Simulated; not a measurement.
# MnBr2: parallel and opposed starts

A self-consistent run ends on one state, which hangs on the start. Several orders of MnBr2 are therefore started and their energies compared.

Method: PBEsol with U = 4 eV on Mn d; plane-wave spin-polarised DFT, collinear, PAW, self-consistent single point; PAW set soft_1.

**1. Starting point**

The structure is trigonal, space group R-3m (No. 166). Conventional cell: a = 3.875 Å, b = 3.875 Å, c = 19.810 Å, α = 90.00°, β = 90.00°, γ = 120.00°. Mn has 6 Br at 2.70 Å nearest. Br has 3 Mn at 2.70 Å nearest. Farther neighbours and most contacts between anions are not listed.

**2. Start 1: ferro +**

A self-consistent run from these starting moments shows which magnetic state they lead to.

All moments start parallel, the simplest order.

The input, input.yaml:

```yaml
crystal:
  lattice:
    - [1.9372502327, 1.1184719433, 6.6032031419]
    - [-1.9372502327, 1.1184719433, 6.6032031419]
    - [0.0, -2.2369438867, 6.6032031419]
  atoms:
    - { symbol: Mn, position: [0.0, 0.0, 0.0], spin: 4.5 }
    - { symbol: Br, position: [0.74260904, 0.74260904, 0.74260904] }
    - { symbol: Br, position: [0.25739096, 0.25739096, 0.25739096] }
magnetization:
  spin_polarized: true
kpoints:
  mp_grid: { grid: [8, 8, 8] }
hamiltonian:
  xc: pbesol
  hubbard: { sites: [{ species: Mn, l: d, u_eff: 4.0 }] }
  pseudopotentials: { kind: paw, paw: { folder: soft_1 }, xc_functional: pbe }
scf:
  occupations: { method: fermi_dirac, width: 0.05 }
checkpoint:
  write: ground.run
  compress: false
  write_wavefunctions: false
  write_every: 100000
```

Command:

```
$ dft run input.yaml --threads 4 --pin off --max-ram 8192MiB --backend cpu --events-out ev --progress --plain --runs-dir out
```

Numbers of over 12 decimals in the logs are rounded to 6 here.

The program printed:

```text
basis.fft_grid_basis auto: the FFT boxes are laid along the combinations [[1, 0, -1], [0, 1, -1], [0, 0, 1]] of the cell's own vectors, 3.875, 3.875 and 6.972 Å long. The dense box has 27×27×48 points. Along the cell's own vectors, as sized, it would have 48×48×48, 3.16 times as many. Of the 12 symmetry operations that the crystal satisfies within crystal.symmetry.tolerance (time reversal apart; of a slab, those that [...]
Mn: projections on atomic orbitals take those of the free atom [Ne] 3s2 3p6 3d5 4s2, of charge +0.00 (hamiltonian.pseudopotentials.projection_atoms); the dataset's partial waves leave at most 9.1e-7 of an orbital's norm unspanned inside its sphere
Br: projections on atomic orbitals take those of the free atom [Ar 3d10] 4s2 4p5, of charge +0.00 (hamiltonian.pseudopotentials.projection_atoms); the dataset's partial waves leave at most 2.2e-6 of an orbital's norm unspanned inside its sphere
Engine: dft, aarch64-unknown-linux-gnu
Pseudopotentials: kind: paw
Pseudopotential: Mn, paw, valence charge 15, recommended cutoff 420 eV (normal), soft_1/Mn.paw
Pseudopotential: Br, paw, valence charge 7, recommended cutoff 420 eV (normal), soft_1/Br.paw
Functional definition: PBEsol
  exchange = pbesol_x
  correlation = pbesol_c
Crystal: 3 atoms, lattice volume = 85.845 Å³
Basis set: ecut = 420 eV, 1703 PW (Γ), FFT grids on a1−a3, a2−a3, a3
Bands: 21, of which v1, the nominal top of the filled ones, is band 15 counted from 1 (14 counted from 0)
Symmetry: 12 space group operations
Space group: R-3m (ITA 166), of the structure as read, at distance tolerance 4.4e-5 Å
Magnetic group: BNS 166.97 (UNI 1327), of the structure as read, at distance tolerance 4.4e-5 Å
k-points: 65 of 512
Non-local potential: Mn, projectors of the file, l = 0: 3, l = 1: 2, l = 2: 3, l = 3: 1
Non-local potential: Br, projectors of the file, l = 0: 2, l = 1: 2, l = 2: 2
PAW form: soft (Blöchl's): semilocal exchange-correlation on the pseudo side does not see the compensation charge
PAW frozen core: Mn, regenerated for the run's functional, and the local potential with it (the file was generated under x = pbe(κ = 0.804, μ = 0.219515), c = pbe(β = 0.066725))
PAW frozen core: Br, regenerated for the run's functional, and the local potential with it (the file was generated under x = pbe(κ = 0.804, μ = 0.219515), c = pbe(β = 0.066725))
PAW one-centre angular grid: Mn, 590 points (default); XC on 64 Gauss nodes
PAW one-centre angular grid: Br, 110 points (default); XC on 64 Gauss nodes
Initial density: superposition of atomic densities (chi_scale 0.1, normalization cell, long waves kept (reshape's long-wave potential 0.23 eV rms))
Starting moments: Σ|m| = 4.5 μB on 1 of 3 sites
Initial wavefunctions: pseudopotential atomic-orbital guess
Functional: x = pbesol(κ = 0.804, μ = 0.123457), c = pbesol(β = 0.046)
SCF iter   1: F=—  HF=-9349.528976 eV  |F-HF|=—  |Δ(HF+E_count)|=         —  Δρ=3.03e-1 (↑7.41e-2 ↓3.03e-1)  dr2=1.64e2  dr2_m=1.21e1  M=0.870 μB ∫|m|=1.546 μB  β_m=0.30  ethr=3.10e-3  ⟨swp⟩=6.0  Hψ=12595  notcnv=0
preconditioner: auto → Kerker (q_TF=auto, 2.277 Å⁻¹)  [metal: Δε(μ)=0.011 eV  Ē_g=10.066 eV  σ=0.050 eV  W_gap=0.05  n_scr=22 (ndim 8)  ℏωp=18.4 eV  f_vac=0.097  D(μ)=5.04/eV (n_scr^D=48)]
spin=Collinear: Kerker preconditioning applied to the charge; magnetization (m = ρ↑ − ρ↓) channel mixes plain (no charge-response kernel on spin).
SCF iter   2: F=—  HF=-9344.546717 eV  |F-HF|=—  |Δ(HF+E_count)|=    4.98e0  Δρ=8.27e-2 (↑4.11e-2 ↓8.27e-2)  dr2=6.41e0  dr2_m=1.02e0  M=5.000 μB ∫|m|=5.001 μB  β_m=1.00  ethr=3.10e-3  ⟨swp⟩=4.0  Hψ=8315  notcnv=0  defer=70
preconditioner: auto → Resta (q_TF=auto, 2.277 Å⁻¹)  ε∞=4.0  [insulator: Δε(μ)=2.061 eV  Ē_g=10.563 eV  σ=0.050 eV  W_gap=1.00  n_scr=22 (ndim 8)  ℏωp=18.4 eV  f_vac=0.047  D(μ)=0.00/eV (n_scr^D=0)  ε∞_Penn≈4.0]
spin=Collinear: Resta preconditioning applied to the charge; magnetization (m = ρ↑ − ρ↓) channel mixes plain (no charge-response kernel on spin).
SCF iter   3: F=—  HF=-9342.913081 eV  |F-HF|=—  |Δ(HF+E_count)|=    1.63e0  Δρ=3.59e-2 (↑1.92e-2 ↓3.59e-2)  dr2=1.80e0  dr2_m=7.17e-2  M=5.000 μB ∫|m|=5.000 μB  β_m=1.00  ethr=3.10e-3  ⟨swp⟩=3.0  Hψ=6608  notcnv=0  defer=156
SCF iter   4: F=—  HF=-9342.665341 eV  |F-HF|=—  |Δ(HF+E_count)|=   2.48e-1  Δρ=9.99e-3 (↑9.99e-3 ↓8.98e-3)  dr2=9.22e-2  dr2_m=5.54e-2  M=5.000 μB ∫|m|=5.001 μB  β_m=0.30  ethr=3.10e-3  ⟨swp⟩=2.9  Hψ=6340  notcnv=0  defer=194
Mixer restart at iter 4: flushing history
spin-set hold released at iteration 4 (site moments contracting): the magnetisation degrees of freedom join the quasi-Newton model from the next iteration; the mixer history was flushed
SCF iter   5: F=—  HF=-9342.925430 eV  |F-HF|=—  |Δ(HF+E_count)|=   2.60e-1  Δρ=7.25e-3 (↑6.50e-3 ↓7.25e-3)  dr2=5.58e-2  dr2_m=2.84e-2  M=5.000 μB ∫|m|=5.001 μB  β_m=0.65  ethr=3.18e-4  ⟨swp⟩=2.0  Hψ=3335  notcnv=0  defer=196
SCF iter   6: F=—  HF=-9343.194376 eV  |F-HF|=—  |Δ(HF+E_count)|=   2.69e-1  Δρ=2.66e-3 (↑2.66e-3 ↓8.22e-4)  dr2=6.14e-3  dr2_m=1.34e-3  M=5.000 μB ∫|m|=5.001 μB  β_m=0.58  ethr=1.92e-4  ⟨swp⟩=2.6  Hψ=5373  notcnv=0  defer=201
SCF iter   7: F=—  HF=-9343.192549 eV  |F-HF|=—  |Δ(HF+E_count)|=   1.83e-3  Δρ=5.76e-4 (↑4.88e-4 ↓5.76e-4)  dr2=8.73e-4  dr2_m=8.72e-5  M=5.000 μB ∫|m|=5.001 μB  β_m=0.77  ethr=2.12e-5  ⟨swp⟩=2.0  Hψ=5352  notcnv=0  defer=201
SCF iter   8: F=—  HF=-9343.193614 eV  |F-HF|=—  |Δ(HF+E_count)|=   1.06e-3  Δρ=1.69e-4 (↑1.69e-4 ↓1.35e-4)  dr2=1.55e-4  dr2_m=2.22e-6  M=5.000 μB ∫|m|=5.001 μB  β_m=0.89  ethr=3.01e-6  ⟨swp⟩=2.0  Hψ=3863  notcnv=0  defer=201
SCF iter   9: F=—  HF=-9343.193873 eV  |F-HF|=—  |Δ(HF+E_count)|=   2.59e-4  Δρ=5.12e-5 (↑5.12e-5 ↓4.19e-5)  dr2=1.38e-5  dr2_m=5.55e-7  M=5.000 μB ∫|m|=5.001 μB  β_m=0.94  ethr=5.33e-7  ⟨swp⟩=2.0  Hψ=3626  notcnv=0  defer=201
SCF iter  10: F=—  HF=-9343.193911 eV  |F-HF|=—  |Δ(HF+E_count)|=   3.74e-5  Δρ=1.55e-5 (↑1.55e-5 ↓1.53e-5)  dr2=9.10e-7  dr2_m=6.88e-9  M=5.000 μB ∫|m|=5.001 μB  β_m=0.97  ethr=4.75e-8  ⟨swp⟩=2.0  Hψ=3985  notcnv=0  defer=204
iter 11 met the thresholds in force, and the SCF goes on: an eigenvalue changes by 0.82 meV, over its tolerance of 0.50 meV (output.eigenvalues, Limitations)
SCF iter  11: F=-9343.193913 eV  HF=-9343.193913 eV  |F-HF|=2.39e-7  |Δ(HF+E_count)|=   1.97e-6  Δρ=7.44e-6 (↑7.44e-6 ↓3.77e-6)  dr2=9.22e-8  dr2_m=4.77e-9  M=5.000 μB ∫|m|=5.001 μB  β_m=0.99  ethr=3.45e-10  ⟨swp⟩=1.4  Hψ=7169  notcnv=0
SCF iter  12: F=-9343.193913 eV  HF=-9343.193913 eV  |F-HF|=1.37e-8  |Δ(HF+E_count)|=   2.92e-7  Δρ=1.48e-6 (↑1.48e-6 ↓9.93e-7)  dr2=4.69e-9  dr2_m=1.01e-10  M=5.000 μB ∫|m|=5.001 μB  ethr=3.18e-10  ⟨swp⟩=1.0  Hψ=7514  notcnv=0
SCF 1 converged in 12 iterations: F = -9343.193913 eV  dr2 = 4.69e-9
  greatest PAW one-centre occupation: 1.000 electrons in one spin orbital (limit 2), on the Mn atom at site 0 (counted from 0), in its partial waves of l = 1
SCF converged after 12 iterations
an eigenvalue changed by more than its tolerance at an iteration that met the thresholds in force, so the SCF went on 1 time: the last check found none over its tolerance
Magnetization: 5.0000 μB (17.0000 up, 12.0000 down)
Absolute magnetization: 5.0001 μB (∫|ρ↑−ρ↓|, with the PAW one-centre terms)
Spin contamination: 0.0094 ħ² per cell (⟨S²⟩ above its minimum at these occupations)
Per-site moments (μB) at R_I (Å): [(4.552621, 1.112000), (0.052309, 1.112000), (0.052309, 1.112000)]
Free energy (F): -9343.193913 eV
Harris-Foulkes:  -9343.193913 eV  (|F-HF|=1.37e-8)
Internal energy: -9343.193913 eV  (E = F + TS)
E sigma→0 (E₀):  -9343.193913 eV
Fermi energy:    5.231827 eV
--- Per-component energies (eV) ---
  E_band       = -439.127685
  E_kinetic    = 573.733418
  E_local      = -4071.770617  (includes V_loc(G=0)·N_el)
  E_nonlocal   = 573.486458
  E_hartree    = 1607.035126
  E_xc         = -494.287881
  E_vxc        = -352.002133  (∫ρ·V_xc dr)
  E_hubbard    = 0.488203  (on-site DFT+U / exact-exchange correction)
  E_vhub       = -9.515220  (the Hubbard potential's part of the band-sum identity)
  E_paw        = -5841.135074  (= ΣΔE_a)
  E_vpaw       = -367.127784  (= ΣTr[D̂ρ^β])
  E_aug_tail   = 0.000097  (compensation charges beyond the density's cutoff)
  E_ewald      = -1691.097837
  E_core_change = 0.354192  (= ΣΔE_core)
  E_smearing   = -0.000000  (= −TS)
  E_closure    = -0.000000  (closes the sum)
  Σ components = -9343.193913   (vs F -9343.193913, Δ=0.00e0)
Occupation matrices written to <dir>
```

Wall time 5.1 s (4 threads of Arm Neoverse V1, shared host); peak memory 0.51 GiB; 19 s of CPU time.

Site moment by atom:

```csv
atom,site moment (μB)
Mn1,4.55
Br2,0.05
Br3,0.05
```

The run ends ferromagnetic, with moments up to 4.55 μB.

**3. Start 2: antiferro q=(0,0,1/2) +−**

Wavevectors q are in fractions of the reciprocal vectors of the first cell as typed.

Opposed moments come next; the k mesh has the same density, so that energies compare.

The shells start from the occupation matrices of the lowest run so far, in the hope that the orders share one orbital state.

The cell is doubled to 6 atoms to hold this order.

The input, input.yaml:

```yaml
crystal:
  lattice:
    - [1.9372502327, 1.1184719433, 6.6032031419]
    - [-1.9372502327, 1.1184719433, 6.6032031419]
    - [0.0, -4.4738877734, 13.2064062838]
  atoms:
    - { symbol: Mn, position: [0.0, 0.0, 0.0], spin: 4.5 }
    - { symbol: Mn, position: [0.0, 0.0, 0.5], spin: -4.5 }
    - { symbol: Br, position: [0.74260904, 0.74260904, 0.37130452] }
    - { symbol: Br, position: [0.74260904, 0.74260904, 0.87130452] }
    - { symbol: Br, position: [0.25739096, 0.25739096, 0.12869548] }
    - { symbol: Br, position: [0.25739096, 0.25739096, 0.62869548] }
magnetization:
  spin_polarized: true
kpoints:
  mp_grid: { grid: [8, 8, 4] }
hamiltonian:
  xc: pbesol
  hubbard:
    occupation_matrices:
      a0_more:
        matrix:
          - [0.998, 0.0, 0.0, 0.0, 0.0]
          - [0.0, 0.9976, 0.0, 0.0, 0.0003]
          - [0.0, 0.0, 0.9976, 0.0003, 0.0]
          - [0.0, 0.0, 0.0003, 0.9978, 0.0]
          - [0.0, 0.0003, 0.0, 0.0, 0.9978]
      a0_less:
        matrix:
          - [0.0189, 0.0, 0.0, 0.0, 0.0]
          - [0.0, 0.0695, 0.0, 0.0, -0.0382]
          - [0.0, 0.0, 0.0695, -0.0382, 0.0]
          - [0.0, 0.0, -0.0382, 0.0487, 0.0]
          - [0.0, -0.0382, 0.0, 0.0, 0.0487]
    sites:
      - { site: 0, l: d, u_eff: 4.0, starting_ns: [{ spin: up, occupation_matrix: a0_more }, { spin: down, occupation_matrix: a0_less }] }
      - { site: 1, l: d, u_eff: 4.0, starting_ns: [{ spin: up, occupation_matrix: a0_less }, { spin: down, occupation_matrix: a0_more }] }
  pseudopotentials: { kind: paw, paw: { folder: soft_1 }, xc_functional: pbe }
scf:
  occupations: { method: fermi_dirac, width: 0.05 }
  lower_state_search: "off"
checkpoint:
  write: ground.run
  compress: false
  write_wavefunctions: false
  write_every: 100000
```

The program printed:

```text
[...]
Crystal: 6 atoms, lattice volume = 171.691 Å³
Basis set: ecut = 420 eV, 3369 PW (Γ)
Bands: 41, of which v1, the nominal top of the filled ones, is band 29 counted from 1 (28 counted from 0)
Symmetry: 4 space group operations
[...]
k-points: 78 of 256
[...]
Starting moments: Σ|m| = 9 μB on 2 of 6 sites
Starting magnetic order: antiferromagnet; a translation exchanges its spin sublattices: spin-degenerate at every k-point
[...]
SCF iter   1: F=—  HF=-18699.063018 eV  |F-HF|=—  |Δ(HF+E_count)|=         —  Δρ=2.13e-1 (↑2.13e-1 ↓2.13e-1)  dr2=3.09e2  dr2_m=2.18e1  M=0.000 μB ∫|m|=3.187 μB  β_m=0.30  ethr=3.10e-3  ⟨swp⟩=7.5  Hψ=13900  notcnv=0  defer=36
[...]
SCF iter  12: F=-18686.385973 eV  HF=-18686.385972 eV  |F-HF|=1.13e-8  |Δ(HF+E_count)|=   2.17e-7  Δρ=7.23e-7 (↑7.23e-7 ↓7.23e-7)  dr2=4.11e-9  dr2_m=4.44e-11  M=0.000 μB ∫|m|=9.780 μB  ethr=1.12e-10  ⟨swp⟩=1.0  Hψ=7874  notcnv=0
SCF 1 converged in 12 iterations: F = -18686.385973 eV  dr2 = 4.11e-9
[...]
SCF converged after 12 iterations
[...]
Magnetization: 0.0000 μB (29.0000 up, 29.0000 down)
Absolute magnetization: 9.7801 μB (∫|ρ↑−ρ↓|, with the PAW one-centre terms)
[...]
Per-site moments (μB) at R_I (Å): [(4.543485, 1.112000), (-4.543485, 1.112000), (-0.015638, 1.112000), (0.015638, 1.112000), (0.015638, 1.112000), (-0.015638, 1.112000)]
Free energy (F): -18686.385973 eV
[...]
Internal energy: -18686.385973 eV  (E = F + TS)
E sigma→0 (E₀):  -18686.385973 eV
Fermi energy:    5.262007 eV
[...]
--- Specified on-site occupations, and those of the state reported ---
  electrons in the specified blocks: 10.4882 specified, 10.4954 found
  site 1 (l=d) ↑: largest change of an orbital's occupation 0.0021; electrons 0.2553 specified, 0.2578 found; spectral distance 0.0015
  site 0 (l=d) ↓: largest change of an orbital's occupation 0.0021; electrons 0.2553 specified, 0.2578 found; spectral distance 0.0015
[...]
Occupation matrices written to <dir>
```

The job ended after 13 s (4 threads; peak memory 1.2 GiB).

Site moment by atom:

```csv
atom,site moment (μB)
Mn1,4.54
Mn2,-4.54
Br3,-0.02
Br4,0.02
Br5,0.02
Br6,-0.02
```

The run ends antiferromagnetic, with moments up to 4.54 μB, 0.309 meV an atom above the first run in free energy.

**4. The states side by side**

Lowest of the starts tried; no proof of the ground state. Ranking, by row:

```csv
typed order,final state,order kept,energy over the lowest (meV an atom),energy (meV a magnetic atom),largest moment (μB),net moment (μB a cell),atoms
ferro +,ferromagnetic,yes,0,0,4.553,5,3
"antiferro q=(0,0,1/2) +-",antiferromagnetic,yes,0.309,0.927,4.543,0,6
```

**5. Summary of results**

| Property | Result |
| --- | --- |
| lowest state found | ferromagnetic (typed ferro +) |
| largest site moment in that state | 4.55 μB |
| net moment a cell in that state | 5 μB |
| next state | antiferromagnetic, 0.927 meV a magnetic atom higher |

In words: Of the runs that finished, the ferromagnetic state from the start «ferro +» lies lowest, with moments up to 4.55 μB, 0.93 meV a magnetic atom below the next, an antiferromagnetic state. The two lowest states lie so close that the mesh, the functional or spin–orbit coupling could swap them. The moments on Mn change by no more than 1 % between the orders, so they keep their size. A coupling run on the lowest state with moments reads a negative rotation (-0.93 meV a cell at q = (0.38, -0.50, -0.38) of its cell, a point of a coarse mesh), so another order, collinear or not, may lie lower; for orders in the ranking the self-consistent energies outweigh this reading.

**Limits.** Only 2 distinct end states were reached, which is no proof of the ground state: further patterns and wavevectors are not in the ranking. The cell is a computed entry of a database, at its computed volume; whether it is the phase that this substance takes at low temperature was not checked, so the results belong to this structure alone.

[Logs and program files are shortened in this print: banners, set-up blocks, solver, clock and traceback lines can be left out without a mark of their own.]

[Logs are printed without paths, hosts, clocks, repeated set-up lines and the standing remarks that a program may print on its own settings, such as how far it seeks lower states.]

[Hosts, paths, dates, database ids (printed as entryN), source tags and the programs' standing remarks are cut or masked in the printed files.]

[Where a cell is said to come from a database of computed structures, the database is the Materials Project.]
